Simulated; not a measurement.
# Phonons of KCdF3 (Pm-3m) against volume

Aim: how the phonons of KCdF3 (Pm-3m) shift with volume, and the thermal expansion that follows.

Main program and level: unnamed code; DFT PBEsol, scalar-relativistic, plane waves, PAW; PAW set soft_1.

This is a report of a sequence of runs, with most program output left out.

**1. The starting structure**

The structure is cubic, space group Pm-3m (No. 221). Conventional cell: a = 4.385 Å, b = 4.385 Å, c = 4.385 Å, α = 90.00°, β = 90.00°, γ = 90.00°. Nearest to K lie 12 F at 3.10 Å. Nearest to Cd lie 6 F at 2.19 Å. Nearest to F lie 2 Cd at 2.19 Å and 4 K at 3.10 Å. Farther neighbours and most contacts between anions are not listed.

**2. Phonons on a q mesh**

The cell comes from relaxations at this level that are not shown. Stability and thermal properties need the whole zone. Linear response on a 4×4×4 q mesh gives force constants as far as a supercell of that size would, and the tensors from the zone-centre run are typed in so that the long-range dipole term is interpolated apart.

File input.yaml:

```yaml
crystal:
  lattice:
    - [4.3853585298, 0.0, 0.0]
    - [0.0, 4.3853585298, 0.0]
    - [0.0, 0.0, 4.3853585298]
  atoms:
    - { symbol: K, position: [0.0, 0.0, 0.0] }
    - { symbol: Cd, position: [0.5, 0.5, 0.5] }
    - { symbol: F, position: [0.0, 0.5, 0.5] }
    - { symbol: F, position: [0.5, 0.0, 0.5] }
    - { symbol: F, position: [0.5, 0.5, 0.0] }
kpoints:
  mp_grid: { grid: [8, 8, 8] }
hamiltonian:
  xc: pbesol
  pseudopotentials: { kind: paw, paw: { folder: soft_1 }, xc_functional: pbe }
scf:
  occupations: { method: fixed }
output:
  eigenvalues: true
phonons:
  method: dfpt
  qmesh: [4, 4, 4]
  temperatures: { t_max: 1000, t_step: 50 }
  qpath:
    path:
      - [[0.0, 0.0, 0.0], [0.0, 0.5, 0.0], [0.5, 0.5, 0.0], [0.0, 0.0, 0.0], [0.5, 0.5, 0.5], [0.0, 0.5, 0.0]]
      - [[0.5, 0.5, 0.5], [0.5, 0.5, 0.0]]
    npoints: 10
  non_analytic_term:
    high_frequency_dielectric_tensor: [[2.3682, 0.0, 0.0], [0.0, 2.3682, 0.0], [0.0, 0.0, 2.3682]]
    born_effective_charges:
      - { species: K, tensor: [[1.1973, 0.0, 0.0], [0.0, 1.1973, 0.0], [0.0, 0.0, 1.1973]] }
      - { species: Cd, tensor: [[2.324, 0.0, 0.0], [0.0, 2.324, 0.0], [0.0, 0.0, 2.324]] }
      - { species: F, tensor: [[-1.7887, 0.0, 0.0], [0.0, -0.8663, 0.0], [0.0, 0.0, -0.8663]] }
      - { species: F, tensor: [[-0.8663, 0.0, 0.0], [0.0, -1.7887, 0.0], [0.0, 0.0, -0.8663]] }
      - { species: F, tensor: [[-0.8663, 0.0, 0.0], [0.0, -0.8663, 0.0], [0.0, 0.0, -1.7887]] }
    source: "zone-centre run at this cell"
```

Started as:

```sh
dft run input.yaml --threads 4 --pin off --max-ram 10240MiB --backend cpu --events-out ev --progress --plain --runs-dir out
```

It took 14 min on 4 threads of Arm Neoverse V1, shared host; peak memory 2.9 GiB.

This step gave:

* gap on the k-mesh: 2.960 eV
* volume per atom: 16.87 Å³
* sum-rule residual before enforcement: 2.26e-4 eV/Å²
* lowest frequency on the path: -97.64 cm⁻¹
* point group: m-3m
* highest frequency on the path or at a solved wavevector: 508.7 cm⁻¹
* highest optical mode at the zone centre (no LO-TO term): 426.9 cm⁻¹
* lowest optical zone-centre mode: -42.28 cm⁻¹
* lowest mode on the q mesh (acoustic modes at Γ apart): -97.64 cm⁻¹

Frequencies (cm⁻¹) solved at each irreducible wavevector; negative means imaginary. Frequencies by wavevector, by row:

```
q in reciprocal lattice units  star  mode 1  mode 2  mode 3  mode 4  mode 13  mode 14  mode 15
                        0 0 0     1   -42.3   -42.3   -42.3       0    426.9    426.9    426.9
                     0 0 0.25     6   -37.5   -37.5    17.8    17.8    426.5    426.5    469.6
                     0 0 -0.5     3     -31     -31    14.7    14.7    426.1    426.1    451.2
                  0 0.25 0.25    12     -59   -38.5   -28.8    42.4    385.3    426.1    484.9
                  0 0.25 -0.5    12   -72.4   -32.3    -8.1    10.6    364.9    425.7    480.9
                  0 -0.5 -0.5     3   -96.6   -45.9   -45.9    34.3    326.6    425.2    485.1
               0.25 0.25 0.25     8   -64.2   -52.4   -52.4     4.1    384.8    384.8    498.3
               0.25 0.25 -0.5    12   -77.5     -64   -51.1   -22.6    355.5    384.2    498.8
               0.25 -0.5 -0.5     6   -97.1   -70.4   -70.4     3.5    326.5    372.3    503.2
               -0.5 -0.5 -0.5     1   -97.6   -97.6   -97.6   -20.1    326.4    326.4    508.7
```

Symmetry leaves 10 wavevectors to solve. The lowest mode among them, the acoustic zeros apart, lies at q = (-0.5, -0.5, -0.5) and is imaginary, 97.6i cm⁻¹, so the energy falls along it.

**3. Relaxing at another volume, volume ratio 0.97**

The volume is scaled by 0.97 and held; symmetry leaves nothing to relax, so this is a single point. The modes can then be followed against volume.

input.yaml, the sections that differ from step 2:

```yaml
crystal:
  lattice:
    - [4.3410589502, 0.0, 0.0]
    - [0.0, 4.3410589502, 0.0]
    - [0.0, 0.0, 4.3410589502]
  atoms:
    - { symbol: K, position: [0.0, 0.0, 0.0] }
    - { symbol: Cd, position: [0.5, 0.5, 0.5] }
    - { symbol: F, position: [0.0, 0.5, 0.5] }
    - { symbol: F, position: [0.5, 0.0, 0.5] }
    - { symbol: F, position: [0.5, 0.5, 0.0] }
output:
  forces: true
  stress: true
  eigenvalues: true
# kpoints, hamiltonian, scf: as in step 2
# phonons: removed
```

Wall time 1.6 s (4 threads); peak memory 0.4 GiB.

This step gave:

```
pressure           : 2.051 GPa
gap on the k-mesh  : 2.967 eV
volume per atom    : 16.36 Å³
direct gap on mesh : 4.941 eV
```

At this level the gap is 2.97 eV on the k-mesh of the self-consistent run, which can miss the band edges.

**4. Phonons at the other volume, volume ratio 0.97**

The phonons are repeated at this volume on the same k and q meshes.

Changes to input.yaml since step 3:

```diff
@@ -19,4 +19,13 @@
 output:
-  forces: true
-  stress: true
   eigenvalues: true
+phonons:
+  method: dfpt
+  dielectric: true
+  rigid_motions: translations
+  qmesh: [4, 4, 4]
+  temperatures: { t_max: 1000, t_step: 50 }
+  qpath:
+    path:
+      - [[0.0, 0.0, 0.0], [0.0, 0.5, 0.0], [0.5, 0.5, 0.0], [0.0, 0.0, 0.0], [0.5, 0.5, 0.5], [0.0, 0.5, 0.0]]
+      - [[0.5, 0.5, 0.5], [0.5, 0.5, 0.0]]
+    npoints: 10
```

Wall time 15 min (4 threads); peak memory 2.9 GiB; 59 min of CPU time.

Numbers from this step:

```
sum-rule residual before enforcement                    : 2.44e-4 eV/Å²
miss of the charge sum rule                             : 6.21e-6 e
lowest frequency on the path                            : -108.5 cm⁻¹
highest frequency on the path or at a solved wavevector : 536.4 cm⁻¹
highest optical mode at the zone centre (no LO-TO term) : 459.6 cm⁻¹
lowest optical zone-centre mode                         : -34.17 cm⁻¹
mean high-frequency dielectric constant                 : 2.380
largest Born charge (third of the trace)                : 2.310 e
top of the zone-centre spectrum with the field          : 514 cm⁻¹
lowest mode on the q mesh (acoustic modes at Γ apart)   : -108.5 cm⁻¹
```

Frequencies (cm⁻¹) solved at each irreducible wavevector; negative means imaginary. Frequencies by wavevector, by row:

```
q in reciprocal lattice units  star  mode 1  mode 2  mode 3  mode 4  mode 13  mode 14  mode 15
                        0 0 0     1   -34.2   -34.2   -34.2   -24.2    459.6    459.6    459.6
                     0 0 0.25     6   -29.5   -29.5   -15.3   -15.3    459.3    459.3      498
                     0 0 -0.5     3   -23.2   -23.2   -14.2   -14.2    458.9    458.9    478.4
                  0 0.25 0.25    12     -71   -38.4   -18.5    38.5    417.9    458.9    513.4
                  0 0.25 -0.5    12   -84.4   -27.8    -9.4    19.8    397.2    458.6    508.9
                  0 -0.5 -0.5     3  -107.5   -43.7   -43.7    43.9    359.6    458.3    512.6
               0.25 0.25 0.25     8   -78.1   -61.5   -61.5    18.1    417.4    417.4    526.9
               0.25 0.25 -0.5    12   -89.8   -74.8   -64.8    19.1      388      417      527
               0.25 -0.5 -0.5     6    -108   -82.1   -82.1    26.4    359.5    404.9    531.1
               -0.5 -0.5 -0.5     1  -108.5  -108.5  -108.5    24.9    359.4    359.4    536.4
```

The highest optical mode at the zone centre (no LO-TO term) is 459.6 cm⁻¹, +32.7 cm⁻¹ against the base run.

**5. Relaxing at another volume, volume ratio 1.03**

The volume is scaled by 1.03 and held; symmetry leaves nothing to relax, so this is a single point. The modes can then be followed against volume.

input.yaml, the sections that differ from step 4:

```yaml
crystal:
  lattice:
    - [4.4287807451, 0.0, 0.0]
    - [0.0, 4.4287807451, 0.0]
    - [0.0, 0.0, 4.4287807451]
  atoms:
    - { symbol: K, position: [0.0, 0.0, 0.0] }
    - { symbol: Cd, position: [0.5, 0.5, 0.5] }
    - { symbol: F, position: [0.0, 0.5, 0.5] }
    - { symbol: F, position: [0.5, 0.0, 0.5] }
    - { symbol: F, position: [0.5, 0.5, 0.0] }
output:
  forces: true
  stress: true
  eigenvalues: true
# kpoints, hamiltonian, scf: as in step 4
# phonons: removed
```

Wall time 1.6 s (4 threads); peak memory 0.41 GiB.

This step gave:

| Quantity | Value |
| --- | --- |
| pressure | -1.713 GPa |
| gap on the k-mesh | 2.947 eV |
| volume per atom | 17.37 Å³ |
| direct gap on mesh | 4.550 eV |

The run ends at a pressure of -1.71 GPa.

**6. Phonons at the other volume, volume ratio 1.03**

Changes to input.yaml since step 5:

```diff
@@ -19,4 +19,13 @@
 output:
-  forces: true
-  stress: true
   eigenvalues: true
+phonons:
+  method: dfpt
+  dielectric: true
+  rigid_motions: translations
+  qmesh: [4, 4, 4]
+  temperatures: { t_max: 1000, t_step: 50 }
+  qpath:
+    path:
+      - [[0.0, 0.0, 0.0], [0.0, 0.5, 0.0], [0.5, 0.5, 0.0], [0.0, 0.0, 0.0], [0.5, 0.5, 0.5], [0.0, 0.5, 0.0]]
+      - [[0.5, 0.5, 0.5], [0.5, 0.5, 0.0]]
+    npoints: 10
```

Elapsed: 15 min, on 4 threads; peak memory 3 GiB; 61 min of CPU time.

This step gave:

* sum-rule residual before enforcement: 2.04e-4 eV/Å²
* miss of the charge sum rule: 5.30e-6 e
* lowest frequency on the path: -87.09 cm⁻¹
* highest frequency on the path or at a solved wavevector: 482.8 cm⁻¹
* highest optical mode at the zone centre (no LO-TO term): 395.8 cm⁻¹
* lowest optical zone-centre mode: -49.09 cm⁻¹
* mean high-frequency dielectric constant: 2.358
* largest Born charge (third of the trace): 2.338 e
* top of the zone-centre spectrum with the field: 457.2 cm⁻¹
* lowest mode on the q mesh (acoustic modes at Γ apart): -87.09 cm⁻¹

The highest optical mode at the zone centre (no LO-TO term) is 395.8 cm⁻¹, -31.1 cm⁻¹ against the base run.

**7. Grüneisen parameters**

The Grüneisen parameter of a mode is minus the logarithmic change of its frequency with volume, −d ln ω / d ln V; weighted by heat capacity it gives the expansion.

This step gave:

- bulk modulus: 62.7 GPa

The phonon branches at the labelled points (cm⁻¹):

```
    point  branch 1  branch 2  branch 3  branch 4  branch 12  branch 13  branch 14  branch 15
        Γ       -42       -42         0         0        185        427        427        485
  halfway       -38       -38        18        18        196        426        426        470
        X       -31       -31        15        15        220        426        426        451
  halfway       -72       -32        -8        11        213        365        426        481
        M       -97       -46       -46        34        201        327        425        485
  halfway       -59       -38       -29        42        196        385        426        485
        Γ       -42       -42         0         0        185        427        427        485
  halfway       -64       -52       -52         4        195        385        385        498
        R       -98       -98       -98       -20        184        326        326        509
  halfway       -78       -64       -51       -23        207        356        384        499
        X       -31       -31        15        15        220        426        426        451
jump to R       -98       -98       -98       -20        184        326        326        509
  halfway       -97       -70       -70         4        196        326        372        503
        M       -97       -46       -46        34        201        327        425        485
```

The same for volume x 0.97:

```
point  branch 1  branch 2  branch 3  branch 4  branch 12  branch 13  branch 14  branch 15
    Γ       -34       -34       -24       -24        183        460        460        514
    X       -23       -23       -14       -14        222        459        459        478
    M      -108       -44       -44        44        207        360        458        513
    Γ       -34       -34       -24       -24        183        460        460        514
    R      -108      -108      -108        25        193        359        359        536
    X       -23       -23       -14       -14        222        459        459        478
    R      -108      -108      -108        25        193        359        359        536
    M      -108       -44       -44        44        207        360        458        513
```

The same for volume x 1.03:

```
point  branch 1  branch 2  branch 3  branch 4  branch 12  branch 13  branch 14  branch 15
    Γ       -49       -49         0         0        186        396        396        457
    X       -38       -38        22        22        218        395        395        426
    M       -86       -48       -48        23        197        294        394        459
    Γ       -49       -49         0         0        186        396        396        457
    R       -87       -87       -87       -36        176        294        294        483
    X       -38       -38        22        22        218        395        395        426
    R       -87       -87       -87       -36        176        294        294        483
    M       -86       -48       -48        23        197        294        394        459
```

**8. What came out**

```
bulk modulus              : 62.7 GPa
gap deformation potential : -0.328 eV
```

**Reading.** No expansion is given, because modes are imaginary at one volume or more. Without the field, the highest optical mode at Γ goes from 460 to 396 cm⁻¹ as the cell grows, a Grüneisen parameter of 2.49. Branches are matched by rank, so values near crossings are rough. The PAW files were made for PBE and serve the other functionals too.

[Logs are printed without paths, hosts, clocks, repeated set-up lines and the standing remarks that a program may print on its own settings, such as how far it seeks lower states.]

[Hosts, paths, dates, database ids (printed as entryN), source tags and the programs' standing remarks are cut or masked in the printed files.]
